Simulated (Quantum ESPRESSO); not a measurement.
# CdSe (Cadmoselite): functionals and potentials for phonons, part 4 of 5

How much do the vibrations of CdSe (Cadmoselite) move from one level of theory to another?

Quantum ESPRESSO 7.5; DFT LDA, scalar-relativistic, plane waves, GBRV ultrasoft pseudopotentials.

So far. Step 13 (Linear response at Γ, PBE, GBRV ultrasoft): The acoustic modes at Γ come out as far as 3.2 cm⁻¹ from zero, where they should vanish, a small numerical error; the Born charges miss their sum rule by 0.27 e, too much: mesh or cutoff is short for the field response. Step 14 (Zone-centre analysis, PBE, GBRV ultrasoft): With PBE and GBRV ultrasoft the highest optical mode lies at 175 cm⁻¹, -9.8 % from the first level, in a cell 9.7 % larger.

The database entry behind the starting cell differs from later determinations by our own check (inner coordinate of an old entry), so it need not match the best structure at ambient conditions.

## Step 15: Check by a frozen phonon, PBE, GBRV ultrasoft

Level of this step: DFT PBE, scalar-relativistic, plane waves, GBRV ultrasoft pseudopotentials (Quantum ESPRESSO).

The atoms are moved along one mode, by 0.015 Å at most in any Cartesian component, and the restoring forces give its frequency without the response code: a check of the response kernel of this functional.

Contents of frozen.in:

```
&control
   calculation = 'scf'
   prefix = 'x'
   outdir = './tmp'
   pseudo_dir = './pseudo'
   tprnfor = .true.
/
&system
   ibrav = 4
   celldm(1) = 8.28315565
   celldm(3) = 1.63182003
   nat = 4
   ntyp = 2
   ecutwfc = 40.0
   ecutrho = 240.0
   occupations = 'fixed'
   nbnd = 20
/
&electrons
   conv_thr = 1.0d-11
   mixing_beta = 0.7
   electron_maxstep = 100
/
ATOMIC_SPECIES
 Cd    112.4140  Cd.upf
 Se     78.9710  Se.upf
ATOMIC_POSITIONS crystal
 Cd     0.333333333   0.666666667   0.003937758
 Cd     0.666666667   0.333333333   0.505304239
 Se     0.333333333   0.666666667   0.382476114
 Se     0.666666667   0.333333333   0.878281886
K_POINTS automatic
 6 6 4 0 0 0
```

On the command line:

```bash
OMP_NUM_THREADS=1 mpirun -n 8 pw.x -nk 8 -in frozen.in > frozen.out
```

The program printed:

```text
[banners, grids, parts of the stress and lines that vanish by symmetry left out]
[banner, memory and clock lines left out]
Program PWSCF v.7.5

     G-vector sticks info

     bravais-lattice index     =            4
     lattice parameter (alat)  =       8.2832  a.u.
     unit-cell volume          =     803.1383 (a.u.)^3
     number of atoms/cell      =            4
     number of atomic types    =            2
     number of electrons       =        36.00
     number of Kohn-Sham states=           20
     kinetic-energy cutoff     =      40.0000  Ry
     charge density cutoff     =     240.0000  Ry
     scf convergence threshold =      1.0E-11
     mixing beta               =       0.7000
     number of iterations used =            8  plain     mixing
     Exchange-correlation= SLA  PW   PBE  PBE
                           (   1   4   3   4   0   0   0)

     celldm(1)=   8.283156  celldm(2)=   0.000000  celldm(3)=   1.631820
     celldm(4)=   0.000000  celldm(5)=   0.000000  celldm(6)=   0.000000

     crystal axes: (cart. coord. in units of alat)
               a(1) = (   1.000000   0.000000   0.000000 )
               a(2) = (  -0.500000   0.866025   0.000000 )
               a(3) = (   0.000000   0.000000   1.631820 )

     reciprocal axes: (cart. coord. in units 2 pi/alat)
               b(1) = (  1.000000  0.577350 -0.000000 )
               b(2) = (  0.000000  1.154701  0.000000 )
               b(3) = (  0.000000 -0.000000  0.612813 )

     PseudoPot. # 1 for Cd read from file:
     ./pseudo/Cd.upf
     Pseudo is Ultrasoft + core correction, Zval = 12.0
     Using radial grid of  889 points,  6 beta functions with:
                l(1) =   0
                l(2) =   0
                l(3) =   1
                l(4) =   1
                l(5) =   2
                l(6) =   2
     Q(r) pseudized with  6 coefficients,  rinner =    1.000   1.000   1.000
                                                       1.000   1.000

     PseudoPot. # 2 for Se read from file:
     ./pseudo/Se.upf
     Pseudo is Ultrasoft + core correction, Zval =  6.0
     Using radial grid of  877 points,  6 beta functions with:
                l(1) =   0
                l(2) =   0
                l(3) =   1
                l(4) =   1
                l(5) =   2
                l(6) =   2
     Q(r) pseudized with  8 coefficients,  rinner =    1.300   1.300   1.300
                                                       1.300   1.300

     atomic species   valence    mass     pseudopotential
     Cd               12.00   112.41400     Cd( 1.00)
     Se                6.00    78.97100     Se( 1.00)

      6 Sym. Ops. (no inversion) found

   Cartesian axes

     site n.     atom                  positions (alat units)
         1        Cd     tau(   1) = (  -0.0000000   0.5773503   0.0064257  )
         2        Cd     tau(   2) = (   0.5000000   0.2886751   0.8245656  )
         3        Se     tau(   3) = (  -0.0000000   0.5773503   0.6241322  )
         4        Se     tau(   4) = (   0.5000000   0.2886751   1.4331980  )

     number of k points=    24
                       cart. coord. in units 2pi/alat
        k(    1) = (   0.0000000   0.0000000   0.0000000), wk =   0.0138889
        k(    2) = (   0.0000000   0.0000000   0.1532032), wk =   0.0277778
        k(    3) = (   0.0000000   0.0000000  -0.3064063), wk =   0.0138889
        [... further k-points left out ...]

     Dense  grid:    50377 G-vectors     FFT dimensions: (  45,  45,  72)

     Smooth grid:    27391 G-vectors     FFT dimensions: (  36,  36,  60)

     Check: negative core charge=   -0.000001

     Initial potential from superposition of free atoms

     starting charge      34.9998, renormalised to      36.0000

     negative rho (up, down):  4.819E-02 0.000E+00
     Starting wfcs are   26 randomized atomic wfcs

     per-process dynamical memory:    52.4 Mb

     Self-consistent Calculation

     iteration #  1     ecut=    40.00 Ry     beta= 0.70
     Davidson diagonalization with overlap
     ethr =  1.00E-02,  avg # of iterations =  2.0

     Threshold (ethr) on eigenvalues was too large:
     Diagonalizing with lowered threshold

     Davidson diagonalization with overlap
     ethr =  4.98E-04,  avg # of iterations =  2.0

     negative rho (up, down):  4.638E-02 0.000E+00

     total energy              =    -316.75388790 Ry
     estimated scf accuracy    <       0.18408685 Ry

     iteration #  2     ecut=    40.00 Ry     beta= 0.70
     Davidson diagonalization with overlap
     ethr =  5.11E-04,  avg # of iterations =  2.0

     negative rho (up, down):  4.760E-02 0.000E+00

     total energy              =    -316.81787742 Ry
     estimated scf accuracy    <       0.09238638 Ry

     iteration #  3     ecut=    40.00 Ry     beta= 0.70
     Davidson diagonalization with overlap
     ethr =  2.57E-04,  avg # of iterations =  2.0

     negative rho (up, down):  4.799E-02 0.000E+00

     total energy              =    -316.83477389 Ry
     estimated scf accuracy    <       0.00114767 Ry

     iteration #  4     ecut=    40.00 Ry     beta= 0.70
     Davidson diagonalization with overlap
     ethr =  3.19E-06,  avg # of iterations =  4.7

     negative rho (up, down):  4.798E-02 0.000E+00

     total energy              =    -316.83527048 Ry
     estimated scf accuracy    <       0.00044574 Ry

     iteration #  5     ecut=    40.00 Ry     beta= 0.70
     Davidson diagonalization with overlap
     ethr =  1.24E-06,  avg # of iterations =  3.4

     negative rho (up, down):  4.798E-02 0.000E+00

     total energy              =    -316.83532330 Ry
     estimated scf accuracy    <       0.00007850 Ry

     iteration #  6     ecut=    40.00 Ry     beta= 0.70
     Davidson diagonalization with overlap
     ethr =  2.18E-07,  avg # of iterations =  2.3

     negative rho (up, down):  4.799E-02 0.000E+00

     total energy              =    -316.83532407 Ry
     estimated scf accuracy    <       0.00001644 Ry

     iteration #  7     ecut=    40.00 Ry     beta= 0.70
     Davidson diagonalization with overlap
     ethr =  4.57E-08,  avg # of iterations =  5.3

     negative rho (up, down):  4.800E-02 0.000E+00

     total energy              =    -316.83533542 Ry
     estimated scf accuracy    <       0.00000584 Ry

     iteration #  8     ecut=    40.00 Ry     beta= 0.70
     Davidson diagonalization with overlap
     ethr =  1.62E-08,  avg # of iterations =  3.2

     negative rho (up, down):  4.801E-02 0.000E+00

     total energy              =    -316.83533604 Ry
     estimated scf accuracy    <       0.00000080 Ry

     iteration #  9     ecut=    40.00 Ry     beta= 0.70
     Davidson diagonalization with overlap
     ethr =  2.23E-09,  avg # of iterations =  3.6

     negative rho (up, down):  4.801E-02 0.000E+00

     total energy              =    -316.83533648 Ry
     estimated scf accuracy    <       0.00000009 Ry

     iteration # 10     ecut=    40.00 Ry     beta= 0.70
     Davidson diagonalization with overlap
     ethr =  2.55E-10,  avg # of iterations =  4.1

     negative rho (up, down):  4.801E-02 0.000E+00

     total energy              =    -316.83533650 Ry
     estimated scf accuracy    <       0.00000003 Ry

     iteration # 11     ecut=    40.00 Ry     beta= 0.70
     Davidson diagonalization with overlap
     ethr =  7.29E-11,  avg # of iterations =  3.2

     negative rho (up, down):  4.801E-02 0.000E+00

     total energy              =    -316.83533651 Ry
     estimated scf accuracy    <          3.6E-10 Ry

     iteration # 12     ecut=    40.00 Ry     beta= 0.70
     Davidson diagonalization with overlap
     ethr =  9.94E-13,  avg # of iterations = 10.1

     negative rho (up, down):  4.801E-02 0.000E+00

     total energy              =    -316.83533651 Ry
     estimated scf accuracy    <          1.2E-10 Ry

     iteration # 13     ecut=    40.00 Ry     beta= 0.70
     Davidson diagonalization with overlap
     ethr =  3.40E-13,  avg # of iterations =  2.0

     negative rho (up, down):  4.801E-02 0.000E+00

     End of self-consistent calculation

          k = 0.0000 0.0000 0.0000 (  3417 PWs)   bands (ev):

    -7.6582  -7.3220  -3.0775  -3.0714  -3.0714  -3.0132  -3.0132  -2.7899
    -2.7899  -2.7365  -2.7365  -2.5048   0.5760   3.9678   3.9678   4.6218
     4.6663   4.6663   5.1812   6.7856

          k = 0.0000 0.0000 0.1532 (  3459 PWs)   bands (ev):

    -7.6094  -7.3702  -3.0649  -3.0649  -3.0378  -3.0237  -3.0237  -2.7807
    -2.7807  -2.7427  -2.7427  -2.6576   1.0379   3.4603   4.0625   4.0625
     4.5562   4.5562   6.2301   6.8681

     [... levels at further k-points left out ...]

     highest occupied, lowest unoccupied level (ev):     4.6663    5.1812

!    total energy              =    -316.83533651 Ry
     estimated scf accuracy    <          1.8E-12 Ry

     The total energy is the sum of the following terms:
     one-electron contribution =     -87.75851873 Ry
     hartree contribution      =      69.54837579 Ry
     xc contribution           =    -138.17302663 Ry
     ewald contribution        =    -160.45216694 Ry

     convergence has been achieved in  13 iterations

     negative rho (up, down):  4.801E-02 0.000E+00

     Forces acting on atoms (cartesian axes, Ry/au):

     atom    1 type  1   force =     0.00000000    0.00000000    0.00226923
     atom    2 type  1   force =     0.00000000    0.00000000   -0.00253154
     atom    3 type  2   force =     0.00000000    0.00000000   -0.00504013
     atom    4 type  2   force =     0.00000000    0.00000000    0.00530243

     Total force =     0.008067     Total SCF correction =     0.000002

     XML data file, charge density, pseudopotentials, collected wavefunctions
```

It took 9.9 s on 8 MPI ranks of Arm Neoverse V1, shared host; 79 s of CPU time.

Numbers from this step:

```
gap on the k-mesh              : 0.5149 eV
frequency from the forces      : 174.7 cm⁻¹
frequency from linear response : 174.7 cm⁻¹
```

The forces give 174.7 cm⁻¹ against 174.7 cm⁻¹ from linear response after the sum rule.

## Step 16: Check by a frozen phonon, PBE, GBRV ultrasoft

The atoms are moved along one mode, by 0.015 Å at most in any Cartesian component, and the restoring forces give its frequency without the response code: a check of the response kernel of this functional.

Edit frozen.in of step 15 so:

```diff
@@ -27,6 +27,6 @@
 ATOMIC_POSITIONS crystal
- Cd     0.333333333   0.666666667   0.003937758
- Cd     0.666666667   0.333333333   0.505304239
- Se     0.333333333   0.666666667   0.382476114
- Se     0.666666667   0.333333333   0.878281886
+ Cd     0.337286220   0.670618182   0.004620999
+ Cd     0.662713780   0.329381818   0.504620999
+ Se     0.329942441   0.663277048   0.380379000
+ Se     0.670057559   0.336722952   0.880379000
 K_POINTS automatic
```

The program printed:

```text
[banners, grids, parts of the stress and lines that vanish by symmetry left out]
[banner, memory and clock lines left out]
Program PWSCF v.7.5

[...]
kinetic-energy cutoff     =      40.0000  Ry
     charge density cutoff     =     240.0000  Ry
     scf convergence threshold =      1.0E-11
[...]
Exchange-correlation= SLA  PW   PBE  PBE
                           (   1   4   3   4   0   0   0)
[...]
2 Sym. Ops. (no inversion) found ( 1 have fractional translation)
[...]
number of k points=    60
[...]
End of self-consistent calculation
[...]
highest occupied, lowest unoccupied level (ev):     4.6693    5.1813
!    total energy              =    -316.83548908 Ry
[...]
convergence has been achieved in  12 iterations
[...]
atom    1 type  1   force =    -0.00015721   -0.00028423    0.00002239
     atom    2 type  1   force =     0.00015721    0.00028423    0.00002239
     atom    3 type  2   force =     0.00010006    0.00016852   -0.00002239
     atom    4 type  2   force =    -0.00010006   -0.00016852   -0.00002239
     Total force =     0.000538     Total SCF correction =     0.000000

     XML data file, charge density, pseudopotentials, collected wavefunctions
```

Elapsed: 22 s, on 8 MPI ranks.

This step gave:

```
gap on the k-mesh              : 0.5120 eV
frequency from the forces      : 34.2 cm⁻¹
frequency from linear response : 34.1 cm⁻¹
```

The forces give 34.2 cm⁻¹ against 34.1 cm⁻¹ from linear response after the sum rule.

## Step 17: Modes along a direction of q (0 0 1)

Contents of dynmat.in:

```
&input
   fildyn = 'g.dyn'
   asr = 'crystal'
   fileig = 'dynmat.eig'
   q(1) = 0.0
   q(2) = 0.0
   q(3) = 1.0
/
```

On the command line:

```bash
dynmat.x -in dynmat.in > dynmat.out
```

The program printed:

```text
[banners, grids, parts of the stress and lines that vanish by symmetry left out]
[banner, memory and clock lines left out]
Program DYNMAT v.7.5

     Reading Dynamical Matrix from file g.dyn
     ...Force constants read
     ...epsilon and Z* read
     Acoustic Sum Rule: || Z*(ASR) - Z*(orig)|| =    2.066105E-01
     Acoustic Sum Rule: ||dyn(ASR) - dyn(orig)||=    2.441914E-04

     Polarizability (A^3 units)
     multiply by 0.144892 for Clausius-Mossotti correction
       173.972050   -0.000000   -0.000000
         0.000000  173.972050    0.000000
         0.000000    0.000000  155.096624

     IR activities are in (D/A)^2/amu units

# mode   [cm-1]    [THz]      IR
    1     -0.00   -0.0000    0.0000
    2     -0.00   -0.0000    0.0000
[...]
11    174.16    5.2212    6.5476
   12    174.67    5.2365    0.0000

[end of the log left out, with the tail of the file of modes that dynmat.x writes under the same name]
```

The job ended after 0.45 s (1 thread).

This step gave:

```
highest mode moved by the LO-TO term : 174.2 cm⁻¹
```

Zone-centre frequencies as printed; negative means imaginary. Modes:

```csv
mode,frequency (cm⁻¹)
1,0
2,0
3,0
4,34.13
5,34.13
6,117.4
7,157.8
8,157.8
9,160.1
10,160.1
11,174.2
12,174.7
```

The field moves one mode, from 154 to 174 cm⁻¹; the others stay.

## Step 18: Relaxing the cell and atoms, PBEsol, GBRV ultrasoft

The potential files change with the level, under the same file names as before.

This step: DFT PBEsol, scalar-relativistic, plane waves, GBRV ultrasoft pseudopotentials (Quantum ESPRESSO 7.5).

Contents of relax.in:

```
&control
   calculation = 'vc-relax'
   prefix = 'x'
   outdir = './tmp'
   pseudo_dir = './pseudo'
   tprnfor = .true.
   tstress = .true.
   forc_conv_thr = 2.0d-05
   etot_conv_thr = 1.0d-07
   nstep = 40
/
&system
   ibrav = 4
   celldm(1) = 8.02825567
   celldm(3) = 1.63373127
   nat = 4
   ntyp = 2
   ecutwfc = 48
   ecutrho = 288.0
   occupations = 'fixed'
   nbnd = 20
/
&electrons
   conv_thr = 1.0d-11
   mixing_beta = 0.7
   electron_maxstep = 100
/
&ions
/
&cell
   press_conv_thr = 0.2
/
ATOMIC_SPECIES
 Cd    112.4140  Cd.upf
 Se     78.9710  Se.upf
ATOMIC_POSITIONS crystal
 Cd     0.333333333   0.666666667   0.004833716
 Cd     0.666666667   0.333333333   0.504833716
 Se     0.333333333   0.666666667   0.380166284
 Se     0.666666667   0.333333333   0.880166283
K_POINTS automatic
 6 6 4 0 0 0
```

On the command line:

```bash
OMP_NUM_THREADS=1 mpirun -n 8 pw.x -nk 8 -in relax.in > relax.out
```

The program printed:

```text
[banners, grids, parts of the stress and lines that vanish by symmetry left out]
[banner, memory and clock lines left out]
Program PWSCF v.7.5

[...]
kinetic-energy cutoff     =      48.0000  Ry
     charge density cutoff     =     288.0000  Ry
     scf convergence threshold =      1.0E-11
[...]
energy convergence thresh.=      1.0E-07
     force convergence thresh. =      2.0E-05
     press convergence thresh. =      2.0E-01
     Exchange-correlation= SLA  PW   PSX  PSC
                           (   1   4  10   8   0   0   0)
[...]
12 Sym. Ops. (no inversion) found ( 6 have fractional translation)
[...]
number of k points=    21
[...]
End of self-consistent calculation
[...]
highest occupied, lowest unoccupied level (ev):     5.6630    6.2435
!    total energy              =    -315.74069009 Ry
[...]
press convergence thresh. =      2.0E-01
     Exchange-correlation= SLA  PW   PSX  PSC
                           (   1   4  10   8   0   0   0)
[...]
12 Sym. Ops. (no inversion) found ( 6 have fractional translation)
[...]
number of k points=    21
[...]
End of self-consistent calculation
[...]
highest occupied, lowest unoccupied level (ev):     5.1655    5.6700
!    total energy              =    -315.74307034 Ry
[...]
convergence has been achieved in  19 iterations
[...]
atom    1 type  1   force =     0.00000000    0.00000000    0.00001278
     atom    2 type  1   force =     0.00000000    0.00000000    0.00001278
     atom    3 type  2   force =    -0.00000000    0.00000000   -0.00001278
     atom    4 type  2   force =    -0.00000000   -0.00000000   -0.00001278
     Total force =     0.000026     Total SCF correction =     0.000000
[...]
total   stress  (Ry/bohr**3)                   (kbar)     P=       -0.85
[...]
XML data file, charge density, pseudopotentials, collected wavefunctions
```

Run time: 89 s. Hardware: 8 MPI ranks; 12 min of CPU time.

Relaxation path:

```
step  energy less that of the first step (eV)  largest force (eV/Å)  pressure (GPa)  volume (Å³)
   1                                   0.0000                0.0009            2.16       108.49
   2                                  -0.0138                0.0010            1.52       109.69
   3                                  -0.0236                0.0026            0.85       111.02
   4                                  -0.0283                0.0038            0.04       112.75
   5                                  -0.0283                0.0034            0.00       112.83
   6                                  -0.0283                0.0030            0.00       112.84
   7                                  -0.0283                0.0025           -0.01       112.85
   8                                  -0.0283                0.0018           -0.01       112.85
   9                                  -0.0283                0.0011           -0.01       112.85
  10                                  -0.0283                0.0003           -0.01       112.85
  11                                  -0.0283                0.0006            0.00       112.84
  12                                  -0.0283                0.0007            0.00       112.84
  13                                  -0.0283                0.0005            0.00       112.84
  14                                  -0.0324                0.0003           -0.08       112.84
```

```csv
"conventional cell, symmetrised",before,after,change
a (Å),4.248,4.307,+1.4 %
b (Å),4.248,4.307,+1.4 %
c (Å),6.941,7.025,+1.2 %
volume (Å³/atom),27.12,28.21,+4.0 %
```

The relaxed structure:

```xyz
4
Lattice="4.3065 0.0000 0.0000 -2.1533 3.7296 0.0000 0.0000 0.0000 7.0253" Properties=species:S:1:pos:R:3 pbc="T T T"
Cd    0.0000    2.4864    0.0324
Cd    2.1533    1.2432    3.5450
Se    0.0000    2.4864    2.6724
Se    2.1533    1.2432    6.1850
```

Numbers from this step:

| Quantity | Value |
| --- | --- |
| volume per atom | 28.21 Å³ |
| pressure | -0.085 GPa |
| gap on the k-mesh | 0.5045 eV |

The volume changes by +4.0 % from the cell with which this run began.

(Continued in part 5 of 5.)

[Host names and launcher messages were left out of these logs when they were recorded.]

[Logs are printed without paths, hosts, clocks, repeated set-up lines and the standing remarks that a program may print on its own settings, such as how far it seeks lower states.]

[Hosts, paths, dates, database ids (printed as entryN), source tags and the programs' standing remarks are cut or masked in the printed files.]
